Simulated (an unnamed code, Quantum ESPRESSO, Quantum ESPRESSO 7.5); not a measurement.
# Charging Ir(111), 5 layers

How does the Fermi level of Ir(111), 5 layers move as charge is added against a counter-electrode?

Method: plane-wave DFT, LDA, GBRV ultrasoft pseudopotentials (geometry by the unnamed code with PAW datasets; geometry under PBE), in Quantum ESPRESSO 7.5.

The experiments to compare with:

For Ir (clean (111) face), “Anisotropic work function of elemental crystals” (2019, arxiv:1902.07811) quotes earlier work: work function (clean (111) face) 5.78 eV.

## Step 1: The structure

The cell holds 5 atoms: 5 Ir. Its edges and angles: a = 2.715 Å, b = 2.715 Å, c = 23.868 Å, α = 90.0°, β = 90.0°, γ = 60.0°. It derives from Ir. Vacuum lies along c.

Coordinates:

```cif
data_structure
_symmetry_space_group_name_H-M 'P 1'
_symmetry_Int_Tables_number 1
_cell_length_a 2.7153
_cell_length_b 2.7153
_cell_length_c 23.8681
_cell_angle_alpha 90.000
_cell_angle_beta 90.000
_cell_angle_gamma 60.000
_cell_volume 152.40
loop_
_atom_site_label
_atom_site_type_symbol
_atom_site_fract_x
_atom_site_fract_y
_atom_site_fract_z
_atom_site_occupancy
Ir1 Ir 0.66667 0.66667 0.31423 1
Ir2 Ir 0.00000 0.00000 0.40711 1
Ir3 Ir 0.33333 0.33333 0.50000 1
Ir4 Ir 0.66667 0.66667 0.59289 1
Ir5 Ir 0.00000 0.00000 0.68577 1
```

## Step 2: Geometry from the unnamed code

A relaxation in the unnamed code fixes the structure of this slab for the runs on it.

Input file input.yaml:

```yaml
crystal:
  lattice:
    - [2.7152900398, 0.0, 0.0]
    - [1.3576450199, 2.3515101531, 0.0]
    - [0.0, 0.0, 23.8681001348]
  atoms:
    - { symbol: Ir, position: [0.6666666667, 0.6666666667, 0.3142269371] }
    - { symbol: Ir, position: [0.0, 0.0, 0.4071134686] }
    - { symbol: Ir, position: [0.3333333333, 0.3333333333, 0.5] }
    - { symbol: Ir, position: [0.6666666667, 0.6666666667, 0.5928865314] }
    - { symbol: Ir, position: [0.0, 0.0, 0.6857730629] }
kpoints:
  mp_grid: { grid: [12, 12, 1] }
hamiltonian:
  xc: pbe
scf:
  occupations: { method: fermi_dirac, width: 0.1 }
  convergence: { dr2_threshold: 1.0e-08 }
efield:
  axis: 3
  dipole_correction: true
  ramp_position: 0.97
  ramp_width: 0.04
relax:
  f_tol: 0.01
  constraints: [{ sites: [0, 1, 2] }]
output:
  write_potential: true
  write_density: true
  volumetric_format: npy
```

Command:

```sh
dft run input.yaml --threads 4 --pin off --max-ram 8192MiB --backend cpu --events-out ev --progress --plain --runs-dir out
```

Numbers of over 12 decimals in the logs are rounded to 6 here.

Output:

```text
Engine: dft, aarch64-unknown-linux-gnu
Pseudopotentials: kind: paw
Pseudopotential: Ir, paw, valence charge 17, recommended cutoff 420 eV (normal), Ir.paw
Functional definition: PBE
  parameter kappa = 0.804
  parameter beta = 0.066725
  exchange = pbe_x(kappa = kappa, mu = beta*pi^2/3)
  correlation = pbe_c(beta = beta)
Crystal: 5 atoms, lattice volume = 152.399 Å³
Basis set: ecut = 420 eV, 2989 PW (Γ), exchange–correlation on 40×40×320 points (8 copies of the dense FFT grid, shifted against one another)
Bands: 51, of which v1, the nominal top of the filled ones, is band 43 counted from 1 (42 counted from 0)
Symmetry: 6 space group operations
k-points: 19 of 144 (time reversal used)
Non-local potential: Ir, projectors of the file, l = 0: 3, l = 1: 2, l = 2: 2, l = 3: 1
PAW form: soft (Blöchl's): semilocal exchange-correlation on the pseudo side does not see the compensation charge
PAW one-centre angular grid: Ir, 590 points (default); XC on 64 Gauss nodes
Initial density: superposition of atomic densities (neutral atoms: chi_scale 0, normalization atom), corrected by the library's trained network
Initial wavefunctions: pseudopotential atomic-orbital guess
Functional: x = pbe(κ = 0.804, μ = 0.219515), c = pbe(β = 0.066725)
SCF iter   1: F=—  HF=-59674.839494 eV  |F-HF|=—  |Δ(HF+E_count)|=         —  Δρ=8.98e-3  dr2=1.38e0  ethr=1.77e-3  p=-0.001 e·Å  D=-7.25e-4 V/Å  ΔV_dip=0.02 eV  dr2_dipole=1.81e-3  V_vac-E_F(+/−)=5.22/5.20 eV  ⟨swp⟩=8.2  Hψ=4280  notcnv=0  defer=4
efield: sawtooth ramp at fractional position 0.9700 (set: `efield.ramp_position`, or a place that a band, a saddle search or an elastic batch's reference lends), width 0.0400; the density the first Hamiltonian is built on has a dipole p = -0.001 e·Å; the dipole correction subtracts the counter field D = -7.25e-4 V/Å, which shifts the + side's vacuum level by +0.02 eV against the − side's; the planar-averaged density in the ramp window peaks in size at 6.7e-5 e/Å³
preconditioner: auto → LDOS  [metal: Δε(μ)=0.009 eV  Ē_g=6.310 eV  σ=0.100 eV  W_gap=0.02  n_scr=18 (ndim 8)  ℏωp=20.2 eV  f_vac=0.481  D(μ)=5.38/eV (n_scr^D=18)  β→1.0]
SCF iter   2: F=—  HF=-59674.823686 eV  |F-HF|=—  |Δ(HF+E_count)|=   1.58e-2  Δρ=3.44e-3  dr2=6.63e-2  ethr=1.62e-3  p=-0.000 e·Å  D=-6.80e-5 V/Å  ΔV_dip=0.00 eV  dr2_dipole=1.31e-5  V_vac-E_F(+/−)=5.47/5.47 eV  ⟨swp⟩=1.4  Hψ=1129  notcnv=0  defer=7
SCF iter   3: F=—  HF=-59674.820644 eV  |F-HF|=—  |Δ(HF+E_count)|=   3.04e-3  Δρ=1.15e-3  dr2=6.57e-3  ethr=7.80e-5  p=-0.000 e·Å  D=-2.49e-8 V/Å  ΔV_dip=0.00 eV  dr2_dipole=1.49e-7  V_vac-E_F(+/−)=5.51/5.51 eV  ⟨swp⟩=1.8  Hψ=1232  notcnv=0  defer=8
SCF iter   4: F=—  HF=-59674.820138 eV  |F-HF|=—  |Δ(HF+E_count)|=   5.06e-4  Δρ=1.53e-4  dr2=2.43e-4  ethr=7.73e-6  p=-0.000 e·Å  D=-1.23e-5 V/Å  ΔV_dip=0.00 eV  dr2_dipole=1.58e-7  V_vac-E_F(+/−)=5.51/5.51 eV  ⟨swp⟩=1.9  Hψ=1286  notcnv=0  defer=8
SCF iter   5: F=—  HF=-59674.820139 eV  |F-HF|=—  |Δ(HF+E_count)|=   1.57e-6  Δρ=5.10e-5  dr2=5.67e-6  ethr=2.86e-7  p=-0.000 e·Å  D=-2.57e-6 V/Å  ΔV_dip=0.00 eV  dr2_dipole=4.36e-8  V_vac-E_F(+/−)=5.52/5.52 eV  ⟨swp⟩=2.3  Hψ=1511  notcnv=0  defer=8
SCF iter   6: F=—  HF=-59674.820122 eV  |F-HF|=—  |Δ(HF+E_count)|=   1.76e-5  Δρ=1.91e-5  dr2=1.43e-6  ethr=6.67e-9  p=-0.000 e·Å  D=-2.38e-6 V/Å  ΔV_dip=0.00 eV  dr2_dipole=1.12e-9  V_vac-E_F(+/−)=5.52/5.52 eV  ⟨swp⟩=2.9  Hψ=2019  notcnv=0  defer=8
SCF iter   7: F=—  HF=-59674.820122 eV  |F-HF|=—  |Δ(HF+E_count)|=   2.45e-7  Δρ=8.41e-6  dr2=1.97e-7  ethr=1.68e-9  p=-0.000 e·Å  D=-1.30e-6 V/Å  ΔV_dip=0.00 eV  dr2_dipole=8.81e-10  V_vac-E_F(+/−)=5.52/5.52 eV  ⟨swp⟩=2.3  Hψ=1511  notcnv=0  defer=8
SCF iter   8: F=—  HF=-59674.820122 eV  |F-HF|=—  |Δ(HF+E_count)|=   1.29e-8  Δρ=2.20e-6  dr2=1.33e-8  ethr=2.32e-10  p=-0.000 e·Å  D=-2.17e-7 V/Å  ΔV_dip=0.00 eV  dr2_dipole=3.50e-10  V_vac-E_F(+/−)=5.53/5.53 eV  ⟨swp⟩=2.3  Hψ=1484  notcnv=0  defer=8
SCF iter   9: F=-59674.820122 eV  HF=-59674.820122 eV  |F-HF|=1.35e-9  |Δ(HF+E_count)|=   2.99e-8  Δρ=8.97e-7  dr2=3.93e-9  ethr=1.18e-11  p=-0.000 e·Å  D=-1.74e-7 V/Å  ΔV_dip=0.00 eV  dr2_dipole=5.79e-11  V_vac-E_F(+/−)=5.53/5.53 eV  ⟨swp⟩=10.7  Hψ=7184  notcnv=0
SCF 1 converged in 9 iterations: F = -59674.820122 eV  dr2 = 3.93e-9
  greatest PAW one-centre occupation: 1.000 electrons in one spin orbital (limit 2), on the Ir atom at site 2 (counted from 0), in its partial waves of l = 0
relax step   1: F+E_penalty+E_count = -59674.82012181 eV  Δ(F+E_penalty+E_count) = +0.000e0 eV  max|allowed force component| = 3.400e-1 eV/Å  Δτ_max = 0.0000 Å  (9 SCF iters, accepted)
Initial density: handed on by an earlier stage of this run
Initial wavefunctions: those handed on with the density
iter 1 solved again at ethr=7.94e-6 eV; its pass at ethr=3.10e-3 eV (dr2=6.75e-3 eV) is discarded
SCF iter   1: F=—  HF=-59674.821122 eV  |F-HF|=—  |Δ(HF+E_count)|=         —  Δρ=2.38e-3  dr2=6.30e-3  ethr=7.94e-6  p=-0.000 e·Å  D=-7.76e-7 V/Å  ΔV_dip=0.00 eV  dr2_dipole=9.55e-4  V_vac-E_F(+/−)=5.52/5.52 eV  ⟨swp⟩=3.0  Hψ=3315  notcnv=0  defer=9
efield: sawtooth ramp at fractional position 0.9700 (set: `efield.ramp_position`, or a place that a band, a saddle search or an elastic batch's reference lends), width 0.0400; the density the first Hamiltonian is built on has a dipole p = -0.000 e·Å; the dipole correction subtracts the counter field D = -7.76e-7 V/Å, which shifts the + side's vacuum level by +0.00 eV against the − side's; the planar-averaged density in the ramp window peaks in size at 1.2e-6 e/Å³
preconditioner: auto → LDOS  [metal: Δε(μ)=0.018 eV  Ē_g=6.303 eV  σ=0.100 eV  W_gap=0.04  n_scr=18 (ndim 8)  ℏωp=20.2 eV  f_vac=0.480  D(μ)=5.22/eV (n_scr^D=18)  β→1.0]
SCF iter   2: F=—  HF=-59674.821948 eV  |F-HF|=—  |Δ(HF+E_count)|=   8.26e-4  Δρ=1.12e-3  dr2=6.23e-3  ethr=7.42e-6  p=0.000 e·Å  D=1.40e-4 V/Å  ΔV_dip=-0.00 eV  dr2_dipole=4.74e-4  V_vac-E_F(+/−)=5.52/5.52 eV  ⟨swp⟩=2.1  Hψ=1568  notcnv=0  defer=9
SCF iter   3: F=—  HF=-59674.820617 eV  |F-HF|=—  |Δ(HF+E_count)|=   1.33e-3  Δρ=3.55e-4  dr2=5.94e-4  ethr=7.33e-6  p=-0.000 e·Å  D=-3.26e-4 V/Å  ΔV_dip=0.01 eV  dr2_dipole=8.64e-5  V_vac-E_F(+/−)=5.53/5.52 eV  ⟨swp⟩=2.3  Hψ=1498  notcnv=0  defer=9
SCF iter   4: F=—  HF=-59674.820525 eV  |F-HF|=—  |Δ(HF+E_count)|=   9.16e-5  Δρ=1.33e-4  dr2=2.09e-5  ethr=6.99e-7  p=-0.000 e·Å  D=-2.68e-4 V/Å  ΔV_dip=0.01 eV  dr2_dipole=6.61e-6  V_vac-E_F(+/−)=5.53/5.52 eV  ⟨swp⟩=3.1  Hψ=1762  notcnv=0  defer=9
SCF iter   5: F=—  HF=-59674.820485 eV  |F-HF|=—  |Δ(HF+E_count)|=   4.02e-5  Δρ=3.42e-5  dr2=7.44e-6  ethr=2.46e-8  p=-0.000 e·Å  D=-3.76e-4 V/Å  ΔV_dip=0.01 eV  dr2_dipole=7.95e-7  V_vac-E_F(+/−)=5.53/5.52 eV  ⟨swp⟩=2.4  Hψ=1607  notcnv=0  defer=9
SCF iter   6: F=—  HF=-59674.820485 eV  |F-HF|=—  |Δ(HF+E_count)|=   3.25e-7  Δρ=6.98e-6  dr2=6.80e-8  ethr=8.76e-9  p=-0.000 e·Å  D=-3.59e-4 V/Å  ΔV_dip=0.01 eV  dr2_dipole=1.64e-9  V_vac-E_F(+/−)=5.53/5.52 eV  ⟨swp⟩=2.1  Hψ=1411  notcnv=0  defer=9
SCF iter   7: F=—  HF=-59674.820485 eV  |F-HF|=—  |Δ(HF+E_count)|=   8.49e-8  Δρ=3.00e-6  dr2=3.82e-8  ethr=1.18e-11  p=-0.000 e·Å  D=-3.66e-4 V/Å  ΔV_dip=0.01 eV  dr2_dipole=9.57e-9  V_vac-E_F(+/−)=5.53/5.52 eV  ⟨swp⟩=11.9  Hψ=8131  notcnv=0
SCF iter   8: F=—  HF=-59674.820485 eV  |F-HF|=—  |Δ(HF+E_count)|=   2.70e-8  Δρ=1.49e-6  dr2=1.46e-8  ethr=4.50e-11  p=-0.000 e·Å  D=-3.69e-4 V/Å  ΔV_dip=0.01 eV  dr2_dipole=7.28e-9  V_vac-E_F(+/−)=5.53/5.52 eV  ⟨swp⟩=2.0  Hψ=1374  notcnv=0  defer=9
SCF iter   9: F=-59674.820485 eV  HF=-59674.820485 eV  |F-HF|=3.97e-9  |Δ(HF+E_count)|=   9.99e-9  Δρ=6.33e-7  dr2=4.86e-9  ethr=1.18e-11  p=-0.000 e·Å  D=-3.70e-4 V/Å  ΔV_dip=0.01 eV  dr2_dipole=1.53e-9  V_vac-E_F(+/−)=5.53/5.52 eV  ⟨swp⟩=10.1  Hψ=6568  notcnv=0
SCF 2 converged in 9 iterations: F = -59674.820485 eV  dr2 = 4.86e-9
relax step   2: F+E_penalty+E_count = -59674.82048471 eV  Δ(F+E_penalty+E_count) = -3.629e-4 eV  max|allowed force component| = 3.071e-1 eV/Å  Δτ_max = 0.0489 Å  (9 SCF iters, accepted)
SCF iter   1: F=—  HF=-59674.823874 eV  |F-HF|=—  |Δ(HF+E_count)|=         —  Δρ=1.28e-3  dr2=1.17e-3  ethr=2.24e-5  p=-0.000 e·Å  D=-3.70e-4 V/Å  ΔV_dip=0.01 eV  dr2_dipole=1.08e-5  V_vac-E_F(+/−)=5.53/5.52 eV  ⟨swp⟩=3.4  Hψ=2311  notcnv=0  defer=9
efield: sawtooth ramp at fractional position 0.9700 (set: `efield.ramp_position`, or a place that a band, a saddle search or an elastic batch's reference lends), width 0.0400; the density the first Hamiltonian is built on has a dipole p = -0.000 e·Å; the dipole correction subtracts the counter field D = -3.70e-4 V/Å, which shifts the + side's vacuum level by +0.01 eV against the − side's; the planar-averaged density in the ramp window peaks in size at 3.9e-7 e/Å³
preconditioner: auto → LDOS  [metal: Δε(μ)=0.018 eV  Ē_g=6.312 eV  σ=0.100 eV  W_gap=0.04  n_scr=18 (ndim 8)  ℏωp=20.2 eV  f_vac=0.480  D(μ)=5.23/eV (n_scr^D=18)  β→1.0]
SCF iter   2: F=—  HF=-59674.824073 eV  |F-HF|=—  |Δ(HF+E_count)|=   1.99e-4  Δρ=5.39e-4  dr2=1.41e-3  ethr=1.37e-6  p=-0.000 e·Å  D=-2.31e-4 V/Å  ΔV_dip=0.01 eV  dr2_dipole=1.08e-4  V_vac-E_F(+/−)=5.53/5.52 eV  ⟨swp⟩=3.0  Hψ=2074  notcnv=0  defer=9
SCF iter   3: F=—  HF=-59674.823820 eV  |F-HF|=—  |Δ(HF+E_count)|=   2.53e-4  Δρ=2.31e-4  dr2=3.59e-4  ethr=1.37e-6  p=0.000 e·Å  D=7.47e-6 V/Å  ΔV_dip=-0.00 eV  dr2_dipole=2.99e-5  V_vac-E_F(+/−)=5.52/5.52 eV  ⟨swp⟩=2.6  Hψ=1696  notcnv=0  defer=9
SCF iter   4: F=—  HF=-59674.823751 eV  |F-HF|=—  |Δ(HF+E_count)|=   6.83e-5  Δρ=3.35e-5  dr2=3.05e-6  ethr=4.22e-7  p=-0.000 e·Å  D=-1.01e-4 V/Å  ΔV_dip=0.00 eV  dr2_dipole=3.75e-10  V_vac-E_F(+/−)=5.53/5.52 eV  ⟨swp⟩=2.3  Hψ=1483  notcnv=0  defer=9
SCF iter   5: F=—  HF=-59674.823714 eV  |F-HF|=—  |Δ(HF+E_count)|=   3.74e-5  Δρ=1.84e-5  dr2=2.31e-6  ethr=3.59e-9  p=-0.000 e·Å  D=-9.10e-5 V/Å  ΔV_dip=0.00 eV  dr2_dipole=1.18e-7  V_vac-E_F(+/−)=5.53/5.52 eV  ⟨swp⟩=3.0  Hψ=2039  notcnv=0  defer=9
SCF iter   6: F=—  HF=-59674.823714 eV  |F-HF|=—  |Δ(HF+E_count)|=   2.66e-7  Δρ=4.58e-6  dr2=1.11e-7  ethr=2.71e-9  p=-0.000 e·Å  D=-1.06e-4 V/Å  ΔV_dip=0.00 eV  dr2_dipole=6.57e-9  V_vac-E_F(+/−)=5.53/5.52 eV  ⟨swp⟩=2.0  Hψ=1386  notcnv=0  defer=9
SCF iter   7: F=-59674.823714 eV  HF=-59674.823714 eV  |F-HF|=1.72e-8  |Δ(HF+E_count)|=   2.51e-8  Δρ=1.57e-6  dr2=7.67e-9  ethr=1.18e-11  p=-0.000 e·Å  D=-1.10e-4 V/Å  ΔV_dip=0.00 eV  dr2_dipole=4.58e-10  V_vac-E_F(+/−)=5.53/5.52 eV  ⟨swp⟩=8.8  Hψ=8094  notcnv=0
SCF 3 converged in 7 iterations: F = -59674.823714 eV  dr2 = 7.67e-9
relax step   3: F+E_penalty+E_count = -59674.82371364 eV  Δ(F+E_penalty+E_count) = -3.229e-3 eV  max|allowed force component| = 7.119e-3 eV/Å  Δτ_max = 0.0259 Å  (7 SCF iters, accepted)
NSCF: frozen V_eff on 19 k-points
the band table was solved once a step of the walk had ended and its energy, with any forces and stress, was formed, with the checks that follow a solve (4614 applications of the Hamiltonian). They found nothing against the state; the energy, forces and stress were not computed again (output.eigenvalues in the input reference)
WARN: The output density's exchange-correlation potential varies sharply where the density is thin. Do not read a vacuum level from v_tot or v_xc, or from such a field of the output density. On a cell that repeats whose density bears no net charge and no dipole along the vacuum's axis use v_es (v_loc + v_h of the components); under efield.dipole_correction with no amplitude use v_es + v_field, which holds any externa [...]
SCF converged after 7 iterations
Free energy (F): -59674.823714 eV
Harris-Foulkes:  -59674.823714 eV  (|F-HF|=1.72e-8)
Internal energy: -59674.649249 eV  (E = F + TS)
E sigma→0 (E₀):  -59674.736481 eV
Entropy (-TS):   -0.174465 eV (-34.893 meV/atom)
Fermi energy:    8.975274 eV
Dipole field:    D = -0.000143 V/Å  (p = -0.000120 e·Å, saw-weighted, corrected)
Work function:   Φ+ = 5.5262 eV   Φ− = 5.5228 eV
Levels:          The Fermi level and band energies are counted from a zero that moves with the ramp; work functions are not
--- Per-component energies (eV) ---
  E_band       = -1816.103165
  E_kinetic    = 3109.332575
  E_local      = -124496.559572  (includes V_loc(G=0)·N_el)
  E_nonlocal   = 364.197703
  E_hartree    = 60931.179762
  E_xc         = -1336.674266
  E_vxc        = -1496.105621  (∫ρ·V_xc dr)
  E_paw        = -46116.957232  (= ΣΔE_a)
  E_vpaw       = -1159.332814  (= ΣTr[D̂ρ^β])
  E_aug_tail   = 0.000274  (compensation charges beyond the density's cutoff)
  E_efield     = 0.000000  (sawtooth field / dipole correction)
  E_vefield    = 0.002971  (∫n·V_field dr)
  E_ewald      = 47870.831507
  E_smearing   = -0.174465  (= −TS)
  E_closure    = 0.000000  (closes the sum)
  Σ components = -59674.823714   (vs F -59674.823714, Δ=0.00e0)
--- Forces (eV/Å), atoms counted from 1 ---
  atom   1  Ir     0.00000000    -0.00000000     0.12874144
  atom   2  Ir    -0.00000000    -0.00000000    -0.30068550
  atom   3  Ir     0.00000000     0.00000000     0.16007864
  atom   4  Ir     0.00000000     0.00000000     0.00478588
  atom   5  Ir     0.00000000     0.00000000     0.00711853
  max |Σ_I F_I| component: 3.90e-5 eV/Å
--- Band table (eV; the first three rows and the last of 19) ---
  k-point 0: bands = [... 39 lower, 7.8151, 7.8151, 7.9458, 7.9458, 8.5070, 8.5197, 8.5197, 9.0963, ... 4 higher]
  k-point 1: bands = [... 39 lower, 7.4819, 7.5609, 7.8417, 7.9242, 8.0196, 8.2404, 8.5362, 9.0158, ... 4 higher]
  k-point 2: bands = [... 39 lower, 6.8656, 7.1684, 7.4300, 7.5504, 8.0116, 8.4192, 8.5616, 9.3574, ... 4 higher]
  k-point 18: bands = [... 39 lower, 7.8059, 9.0000, 9.0119, 9.4219, 9.5120, 9.5170, 14.4282, 14.4303, ... 4 higher]
--- Relaxed structure (3 steps of the walk, 3 accepted, 0 SCFs on fresh bases) ---
  F+E_penalty+E_count = -59674.82371364 eV   max|allowed force component| = 7.119e-3 eV/Å
  atoms:
    - { symbol: Ir, position: [0.666667, 0.666667, 0.3142269371] }
    - { symbol: Ir, position: [0.0, 0.0, 0.4071134686] }
    - { symbol: Ir, position: [0.333333, 0.333333, 0.5] }
    - { symbol: Ir, position: [0.666667, 0.666667, 0.593852] }
    - { symbol: Ir, position: [2.8429661839020214e-19, 0, 0.686025] }
```

It took 14 s on 4 threads of Arm Neoverse V1, shared host; peak memory 0.58 GiB.

Step by step:

| step | energy less that of the first step (eV) | largest force component (eV/Å) |
| --- | --- | --- |
| 1 | 0.0000 | 0.3400 |
| 2 | -0.0004 | 0.3071 |
| 3 | -0.0036 | 0.0071 |

Forces are held to the 6 operations that the run works with; a distortion that breaks them can't arise in this run.

The atoms that moved most (Å):

| atom | dx | dy | dz | length |
| --- | --- | --- | --- | --- |
| Ir4 | 0.000 | 0.000 | 0.023 | 0.023 |
| Ir5 | 0.000 | 0.000 | 0.006 | 0.006 |

Final coordinates:

```xyz
5
Lattice="2.7153 0.0000 0.0000 1.3576 2.3515 0.0000 0.0000 0.0000 23.8681" Properties=species:S:1:pos:R:3
Ir    2.7153    1.5677    7.5000
Ir    0.0000    0.0000    9.7170
Ir    1.3576    0.7838   11.9341
Ir    2.7153    1.5677   14.1741
Ir    0.0000    0.0000   16.3741
```

 Held were the atoms numbered 1, 2 and 3; the forces quoted are those on the free ones.

Read from the output:

| Quantity | Value |
| --- | --- |
| free energy | -59674.8237 eV |
| energy at zero smearing | -59674.7365 eV |
| smearing term TS | 0.1745 eV |
| Fermi energy | 8.975 eV |
| symmetry operations | 6 |
| work function of the upper face | 5.526 eV |
| work function of the lower face | 5.523 eV |
| dipole along the normal | -1.20e-4 e·Å |

(Continued in part 2 of 6.)

[Logs are printed without paths, hosts, clocks, repeated set-up lines and the standing remarks that a program may print on its own settings, such as how far it seeks lower states.]

[Hosts, paths, dates, database ids (printed as entryN), source tags and the programs' standing remarks are cut or masked in the printed files.]

[Maps of the electrostatic potential energy from the unnamed code leave out the sawtooth potential of an applied field or a dipole correction, so their vacuum need not be flat; planar profiles and work functions include it.]
